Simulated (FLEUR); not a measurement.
# Calculated records

**EuS: parallel and opposed starts**

Symmetry: Fm-3m, No. 225, cubic system. Conventional cell: a = 5.957 Å, b = 5.957 Å, c = 5.957 Å, α = 90.00°, β = 90.00°, γ = 90.00°. Nearest to Eu lie 6 S at 2.98 Å. Nearest to S lie 6 Eu at 2.98 Å. Farther neighbours and most contacts between anions are not listed.

```
Eu S
1.0
     0.00000    2.97850    2.97850
     2.97850    0.00000    2.97850
     2.97850    2.97850    0.00000
Eu S
1 1
Direct
  0.00000 0.00000 0.00000
  0.50000 0.50000 0.50000
```

| Quantity | Value |
| --- | --- |
| method | LDA (VWN) with U = 4.02 eV, J = 0.7 eV on Eu f; all-electron FLAPW, Dirac cores, scalar-relativistic bands |
| program | FLEUR MaX-R8.1 |
| settings of one run | kmax 3.6 1/bohr, gmax 10.8 1/bohr, muffin tin radii Eu: 2.8, S: 2.17 bohr, lmax Eu: [10, 8], S: [8, 6], hist occupations, smearing width 0.03 eV, mixer Anderson, mixing 0.05, max iterations 130, stop 0.0001 me/bohr³, collinear spin, 6×6×6 k-mesh, double counting FLL, mesh matched on, seeded occupations whole cubic f orbitals, Hund's first rule, starting moments 7 0 μB |
| cost | 3 runs, 2.3 min in all on 4 MPI ranks of Intel Xeon Platinum 8559C (Emerald Rapids), shared host (the runs of this entry) |
| notes | The database entry behind the starting cell differs from later determinations by our own check (0.1 to 0.3 % short, probably kX units). The run is spin-polarised, with a total moment of 7.00 μB a cell. Only 3 starts were tried; other patterns of signs, canted and longer-period orders were not. |
| lowest state found | ferromagnetic (initial ferro +) |
| largest site spin moment | 6.90 μB |
| next finished state | antiferromagnetic, 12.0 meV a seeded atom higher |

The lowest state found is ferromagnetic, reached from the start ferro +, with moments up to 6.90 μB. The next finished state costs 12 meV a seeded atom.

[Logs and program files are shortened in this print: banners, set-up blocks, solver, clock and traceback lines can be left out without a mark of their own.]

[Logs are printed without paths, hosts, clocks, repeated set-up lines and the standing remarks that a program may print on its own settings, such as how far it seeks lower states.]

[Hosts, paths, dates, database ids (printed as entryN), source tags and the programs' standing remarks are cut or masked in the printed files.]

[Where a cell is said to come from a database of computed structures, the database is the Materials Project.]
